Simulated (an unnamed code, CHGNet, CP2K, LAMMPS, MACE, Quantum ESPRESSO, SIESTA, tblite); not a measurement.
# Na+ PF6- in dimethyl sulfoxide and ethylene carbonate at 300 K (96 atoms): one structure in several programs

Wanted: errors of other methods on Na+ PF6- in dimethyl sulfoxide and ethylene carbonate at 300 K (96 atoms). A plane-wave run serves as the reference.

Program: Quantum ESPRESSO 7.5. Level of theory: Kohn-Sham DFT, PBE, SSSP efficiency 1.3.0 pseudopotentials, plane waves. Results are calculated unless marked as measured.

## Step 1: Starting point

The cell holds 96 atoms: 19 C, 5 S, 14 O, 42 H, 2 P, 12 F and 2 Na. Cell: a = 10.520 Å, b = 10.520 Å, c = 10.520 Å, α = 90.0°, β = 90.0°, γ = 90.0°. 5 dimethyl sulfoxide, 3 ethylene carbonate, 2 Na+, 2 PF6- placed at random, at 1.41 g/cm³; overlaps pushed apart, then 10 ps at 550 K with stiff harmonic cages for PF6 and BF4 with UFF radii; Joung-Cheatham ions (J. Phys. Chem. B 112, 9020 (2008)); MMFF94 bonds, angles, torsions, charges and radii (Halgren, J. Comput. Chem. 17, 490 (1996)) in harmonic and 12-6 forms; charges of ions scaled by 0.8. Snapshot after 30 ps at 300 K and fixed volume.

## Step 2: The reference run

pw.in

```
&control
  calculation = 'scf'
  pseudo_dir = './pseudo'
  outdir = './tmp'
  disk_io = 'none'
  tprnfor = .true.
  tstress = .true.
/
&system
  ibrav = 0
  nat = 96
  ntyp = 7
  ecutwfc = 60
  ecutrho = 480
  nosym = .true.
  occupations = 'smearing'
  smearing = 'fd'
  degauss = 0.003675
/
&electrons
  conv_thr = 4.8e-07
  electron_maxstep = 100
  mixing_beta = 0.4
  mixing_mode = 'plain'
  diagonalization = 'david'
/
ATOMIC_SPECIES
C 12.011 C.upf
S 32.060 S.upf
O 15.999 O.upf
H 1.008 H.upf
P 30.974 P.upf
F 18.998 F.upf
Na 22.990 Na.upf
CELL_PARAMETERS angstrom
10.52015 0.00000 0.00000
0.00000 10.52015 0.00000
0.00000 0.00000 10.52015
ATOMIC_POSITIONS crystal
C 0.69628 0.12049 0.44043
S 0.69819 0.10108 0.27442
C 0.72016 0.92598 0.29003
O 0.56883 0.12656 0.21494
H 0.63307 0.20178 0.47494
H 0.66107 0.02795 0.48058
H 0.79501 0.12840 0.48072
H 0.81044 0.90070 0.33386
H 0.75431 0.88425 0.19940
H 0.64336 0.87424 0.33758
C 0.36940 0.22763 0.54975
S 0.27961 0.35596 0.62988
[... 80 atom lines left out ...]
F 0.54598 0.82449 0.57691
F 0.40481 0.67896 0.52602
Na 0.38092 0.56940 0.87552
Na 0.70960 0.73817 0.82466
K_POINTS gamma
```

On the command line:

```sh
OMP_NUM_THREADS=1 mpirun -np 4 pw.x -in pw.in > output.txt
```

Log:

```text
Program PWSCF
     gamma-point specific algorithms are used
     one sub-group per band group will be used
     scalapack distributed-memory algorithm (size of sub-group:  2*  2 procs)
     Parallelization info
     sticks:   dense  smooth     PW     G-vecs:    dense   smooth      PW
     Min        3773    1882    470               348743   123260   15386
     Max        3776    1884    472               348746   123266   15396
     Sum       15097    7533   1885              1394979   493047   61565
     bravais-lattice index     =            0
     lattice parameter (alat)  =      19.8802  a.u.
     unit-cell volume          =    7857.1021 (a.u.)^3
     number of atoms/cell      =           96
     number of atomic types    =            7
     number of electrons       =       344.00
[... lines left out ...]
     scf convergence threshold =      4.8E-07
[... lines left out ...]
     number of k points=     1  Fermi-Dirac smearing, width (Ry)=  0.0037
[... lines left out ...]
     total energy              =   -1904.45947070 Ry
[... lines left out ...]
     total energy              =   -1906.54498816 Ry
[... lines left out ...]
     total energy              =   -1906.61673438 Ry
[... lines left out ...]
     total energy              =   -1906.63134984 Ry
[... lines left out ...]
     total energy              =   -1906.63135350 Ry
[... lines left out ...]
   -23.8323 -23.7649 -23.7472 -23.6941 -23.5053 -22.8632 -22.7883 -22.7050
   -22.6936 -21.8777 -21.7599 -21.7518 -21.5495 -21.4051 -21.1379 -21.0832
[...]
5.4265   5.4999   5.5594   5.7187   5.8684   5.8919   5.9498   6.0434
     6.1180   6.2184   6.2755   6.4394   6.4781   6.5339   6.7123   6.7589
     6.8042   6.9026   7.0872   7.1545   7.2574   7.3400
     the Fermi energy is     2.3877 ev
!    total energy              =   -1906.63135482 Ry
     estimated scf accuracy    <       0.00000030 Ry
     smearing contrib. (-TS)   =       0.00000000 Ry
     internal energy E=F+TS    =   -1906.63135482 Ry
     The total energy is F=E-TS. E is the sum of the following terms:
     one-electron contribution =   -1794.87341215 Ry
     hartree contribution      =    1023.78206762 Ry
     xc contribution           =    -416.00689063 Ry
     ewald contribution        =    -469.15780025 Ry
     one-center paw contrib.   =    -250.37531941 Ry
     convergence has been achieved in  10 iterations
     Forces acting on atoms (cartesian axes, Ry/au):
     atom    1 type  1   force =    -0.02892704   -0.00850077    0.09844975
     atom    2 type  2   force =     0.01720940   -0.03394228   -0.05108038
     atom    3 type  1   force =     0.05077607   -0.00961527   -0.04287033
[...]
atom   95 type  7   force =     0.00932654    0.00535895    0.01401084
     atom   96 type  7   force =    -0.01944627   -0.03223950   -0.00437527
     Total force =     0.680976     Total SCF correction =     0.001185
     Computing stress (Cartesian axis) and pressure
          total   stress  (Ry/bohr**3)                   (kbar)     P=       35.72
   0.00021152   0.00005457   0.00005782           31.12        8.03        8.51
   0.00005457   0.00023176   0.00001920            8.03       34.09        2.82
   0.00005782   0.00001920   0.00028512            8.51        2.82       41.94
     Message from routine punch:
     Nothing written, as per user request (disk_io='none')
```

It took 97 s on 4 MPI ranks of Arm Neoverse V2, shared host; peak memory 3.1 GiB; 6.5 min of CPU time.

Banners, paths, timers and routine set-up lines are dropped from the logs unmarked, and long logs keep their key lines alone; longer cuts are marked.

Numbers from this run:

```
r.m.s. force component                           : 1.032 eV/Å
longest force                                    : 5.089 eV/Å
pressure                                         : 3.572 GPa
gap (highest filled to lowest empty level) : 4.066 eV
```

## Step 3: Structure statistics

g(r), total and by pair (bins of 0.2 Å):

```tsv
r (Å)	total	H-H	H-C	H-O	H-F	H-S	H-Na
1.00	2.12	0.00	12.25	0.00	0.00	0.00	0.00
1.20	1.62	0.00	8.20	0.00	0.00	0.00	0.00
1.40	0.87	0.00	0.00	0.00	0.00	0.00	0.00
1.60	0.77	0.99	0.00	0.00	0.00	0.00	0.00
1.80	1.27	4.92	0.00	0.22	0.00	0.00	0.00
2.00	0.25	0.13	0.27	1.36	0.00	0.00	0.00
2.20	1.20	0.65	1.25	0.70	0.00	0.00	0.00
2.40	1.17	1.29	0.20	0.39	0.63	10.53	0.00
2.60	0.57	0.85	0.51	1.04	0.93	0.69	0.00
2.80	0.93	0.94	1.03	1.61	1.39	0.00	0.00
3.00	0.77	0.63	0.78	1.65	1.02	0.78	0.00
3.20	0.88	0.67	1.21	1.54	0.54	0.63	1.09
3.40	0.86	1.08	0.86	0.88	0.89	1.14	0.00
3.60	1.00	0.97	1.38	1.45	0.43	0.50	1.28
3.80	0.96	1.13	0.89	0.86	0.95	0.45	0.38
4.00	0.93	1.22	1.05	0.69	0.92	0.54	1.04
4.20	1.00	0.75	0.89	1.20	1.09	1.37	1.23
4.40	0.95	0.87	0.94	0.73	0.81	0.90	0.84
4.60	1.07	1.12	0.96	1.41	1.21	0.72	0.80
4.80	1.14	0.75	1.11	1.14	1.35	1.65	1.92
5.00	1.12	1.11	1.02	0.94	1.41	1.15	1.33
5.20	1.08	0.93	1.16	0.96	1.06	0.90	1.23
```

Bonds by pair of elements; cutoffs follow the first minimum of g(r), held within bounds set by covalent radii, and pairs that aren't listed don't count as bonded:

```tsv
pair A-B	cutoff (Å)	bonds	mean length (Å)	spread (Å)	shortest (Å)	B about A	A about B
H-C	1.34	42	1.09	0.036	1.00	1	2.21
C-C	1.85	3	1.49	0.014	1.47	0.316	0.316
C-O	1.73	15	1.34	0.07	1.21	0.789	1.07
C-S	2.21	10	1.84	0.036	1.76	0.526	2
O-S	1.93	5	1.50	0.018	1.47	0.357	1
O-Na	2.71	6	2.26	0.122	2.14	0.429	3
F-Na	2.61	3	2.38	0.054	2.32	0.25	1.5
F-P	2	12	1.62	0.017	1.59	1	6
```

The cutoff for O-Na falls short of the minimum of g(r), so counts run low and odd coordinations can be artefacts.

How many atoms have how many bonded neighbours:

```tsv
element	mean	1	2	3	4	6
C	3.84	0	0	3	16	0
F	1.25	10	1	1	0	0
H	1	42	0	0	0	0
Na	4.5	0	0	1	0	1
O	1.86	2	12	0	0	0
P	6	0	0	0	0	2
S	3	0	0	5	0	0
```

Rings of the network by King's shortest-path rule, up to 12 atoms, one path for each pair of neighbours; H, halogens, alkali and alkaline-earth atoms are left out, and the last column divides by all other atoms, bonded or not:

```tsv
ring size (atoms)	rings	per network atom
5	3	0.075
```

## Step 4: The ladder

The programs:
- CHGNet: machine-learned potential, published weights.
- CP2K 2026.2: Gaussian basis with GTH pseudopotentials and a plane-wave density; labels give functional, basis (MOLOPT sets; SR short-range, UZH the newer set with its own potentials), grid cutoff/relative cutoff and solver (OT: orbital transformation; TRS4, TC2, SIGN: linear-scaling purification with its sparsity filter), or its built-in tight binding.
- MACE: machine-learned potential, published weights.
- SIESTA 5.4.2: numerical atomic orbitals, whose automatically made sets are far from complete, with PseudoDojo norm-conserving potentials that we converted to its format (checked against plane waves on the same files for H, C, O, Si, Ge and Ca alone); labels give functional, basis size, energy shift and mesh cutoff.
- tblite 0.8.0: extended tight binding, driven from Python.

All use the same cell and atoms; the electronic-structure runs use the same k-mesh, and an electronic temperature of 580 K (0.05 eV) where levels are smeared.

Differences are against the plane-wave reference, forces as r.m.s. over components; share is that over the reference's r.m.s. force, slope the least-squares factor from reference forces to these. Total energies of different programs have different zeros and aren't compared.

```tsv
run	Δ force, r.m.s. (meV/Å)	share (%)	slope	Δ pressure (GPa)	Δ gap (eV)	cores	CPU time	memory (GiB)
reference	-	-	-	-	-	4	6.5 min	3.1
CHGNet r2SCAN potential	362	35.1	0.767	-2.75	-	1	-	-
CP2K PBE, DZVP-MOLOPT-SR, 1200/50 Ry, OT DIIS	107	10.4	1.042	0.397	-0.0499	1	-	-
CP2K PBE, DZVP-MOLOPT-SR, 1200/50 Ry, TRS4 filter 1e-03, SCF 1e-04 (coarse)	916	88.8	0.960	1.44	-	1	-	-
CP2K PBE, DZVP-MOLOPT-SR, 1200/50 Ry, TRS4 filter 1e-05, SCF 1e-06	112	10.9	1.039	0.494	-	1	-	-
CP2K PBE, DZVP-MOLOPT-SR, 1200/50 Ry, TRS4 filter 1e-07, SCF 1e-07	100	9.73	1.042	0.426	-	1	-	-
MACE MP-0b2 small potential	216	21.0	0.940	-0.657	-	1	-	-
MACE MPA-0 medium potential	193	18.7	0.919	-0.412	-	1	-	-
SIESTA PBE, DZ, shift 0.01 Ry, mesh 500 Ry (coarse)	1718	167	1.463	9.07	-0.671	2	-	-
SIESTA PBE, DZP, shift 0.01 Ry, mesh 500 Ry	385	37.3	1.091	0.988	0.0361	2	-	-
SIESTA PBE, DZP, shift 0.04 Ry, mesh 500 Ry (coarse)	484	46.9	0.935	-8.28	-0.0219	2	-	-
tblite GFN1-xTB	310	30.1	0.921	-2.96	-	1	-	-
```

Rows marked coarse were listed beforehand as settings not expected to be converged; some can still land near the reference.

CPU time is summed over cores on a shared host, where runs went side by side, so it is rough. Memory under MPI is the largest rank's times the ranks.

Mean charges by element (e), by run and scheme:

```tsv
run	scheme	C	S	O	H	P	F
CP2K PBE, DZVP-MOLOPT-SR, 1200/50 Ry, OT DIIS	Mulliken	-0.13	+0.67	-0.30	+0.09	+0.76	-0.27
CP2K PBE, DZVP-MOLOPT-SR, 1200/50 Ry, OT DIIS	Hirshfeld	-0.04	+0.34	-0.18	+0.05	+0.49	-0.16
CP2K PBE, DZVP-MOLOPT-SR, 1200/50 Ry, TRS4 filter 1e-05, SCF 1e-06	Mulliken	-0.13	+0.67	-0.30	+0.09	+0.76	-0.27
CP2K PBE, DZVP-MOLOPT-SR, 1200/50 Ry, TRS4 filter 1e-07, SCF 1e-07	Mulliken	-0.13	+0.67	-0.30	+0.09	+0.76	-0.27
SIESTA PBE, DZP, shift 0.01 Ry, mesh 500 Ry	Hirshfeld	-0.01	+0.32	-0.15	+0.03	+0.39	-0.15
tblite GFN1-xTB	Mulliken	+0.15	+0.27	-0.44	+0.06	+0.55	-0.23
```

Within one program, basis, potentials and functional, energies share a zero. Each run against its twin at the usual cutoff or grid and solver:

```tsv
run	twin	Δ energy (meV/atom)	Δ force, r.m.s. (meV/Å)
CP2K PBE, DZVP-MOLOPT-SR, 1200/50 Ry, TRS4 filter 1e-03, SCF 1e-04	DZVP-MOLOPT-SR, 1200/50 Ry, OT DIIS	61.6	963
CP2K PBE, DZVP-MOLOPT-SR, 1200/50 Ry, TRS4 filter 1e-05, SCF 1e-06	DZVP-MOLOPT-SR, 1200/50 Ry, OT DIIS	0.300	94.2
CP2K PBE, DZVP-MOLOPT-SR, 1200/50 Ry, TRS4 filter 1e-07, SCF 1e-07	DZVP-MOLOPT-SR, 1200/50 Ry, OT DIIS	0.0269	29.0
```

## Step 5: Summary of results

* reference r.m.s. force component: 1.03 eV/Å
* nearest in forces: CP2K PBE, DZVP-MOLOPT-SR, 1200/50 Ry, TRS4 filter 1e-07, SCF 1e-07, 9.7 %
* farthest in forces: SIESTA PBE, DZ, shift 0.01 Ry, mesh 500 Ry (coarse), 167 %

The PBE runs in local orbitals, coarse settings apart, differ by 9.7 % (CP2K PBE, DZVP-MOLOPT-SR, 1200/50 Ry, TRS4 filter 1e-07, SCF 1e-07) to 37 % (SIESTA PBE, DZP, shift 0.01 Ry, mesh 500 Ry); basis, grid and potentials can all enter. Tight binding differs by 30 % (tblite GFN1-xTB); it is another model, with fitted parameters of its own, and the xTB methods hold dispersion. Machine-learned potentials differ by 19 % (MACE MPA-0 medium potential) to 35 % (CHGNet r2SCAN potential); they were trained on other programs' data, some at another functional. Runs with settings chosen to be coarse differ by 47 % (SIESTA PBE, DZP, shift 0.04 Ry, mesh 500 Ry) to 167 % (SIESTA PBE, DZ, shift 0.01 Ry, mesh 500 Ry), their programs' other errors included. The tblite GFN1-xTB pressure misses by -3.0 GPa. At the same functional, gaps differ from the reference's 4.07 eV by between -0.67 and +0.04 eV. In pressure, SIESTA PBE, DZ, shift 0.01 Ry, mesh 500 Ry misses by +9.1 GPa, at the same functional. Charges hang on model, scheme and program or settings: among these rows the mean for C runs from -0.13 to +0.15 e, even in sign. With TRS4, tightening the sparsity filter from 1e-03 to 1e-07, and the SCF threshold with it, takes the force difference from the cubic solver from 963 to 29 meV/Å. In the reference: filled and empty levels are parted by 4.07 eV (on the run's k-points); a semilocal functional tends to put such gaps too low. In a disordered cell it changes from sample to sample and from frame to frame. In the reference: all rings counted have 5 atoms. Periodic xTB results under one method name differ between programs and library versions. With short bonds to hydrogen, sets of potentials differ among themselves by several per cent in forces even at converged cutoffs, so the reference isn't exact here either. The reference's pressure holds the uncorrected Pulay stress of its 60 Ry basis, so small pressure differences, and their order, may be the reference's own error. Machine-learned potentials mimic data converged in k, so the reference's own k-point error enters their differences. The network of contacts between molecules at the start is that of the classical potential that made the cell, and needn't be the one that DFT or experiment would give. The reference's PBE has no dispersion term, which matters for the binding between molecules or layers. The density was typed from a rule of thumb and may lie off the real one at this temperature. The electronic-structure runs sample only Γ, in a cell whose shortest periodic width is 11 Å.

[Also dropped from logs without a mark: logging warnings of Python, and SIESTA's first energy breakdown and zero terms.]

[Logs are printed without paths, hosts, clocks, repeated set-up lines and the standing remarks that a program may print on its own settings, such as how far it seeks lower states.]

[Hosts, paths, dates, database ids (printed as entryN), source tags and the programs' standing remarks are cut or masked in the printed files.]

[The MMFF94 radii named for the starting cell were scaled by 0.96; in molecules described by MMFF94, hydrogen bound to N, O or S took a small fixed 12-6 site in their place.]
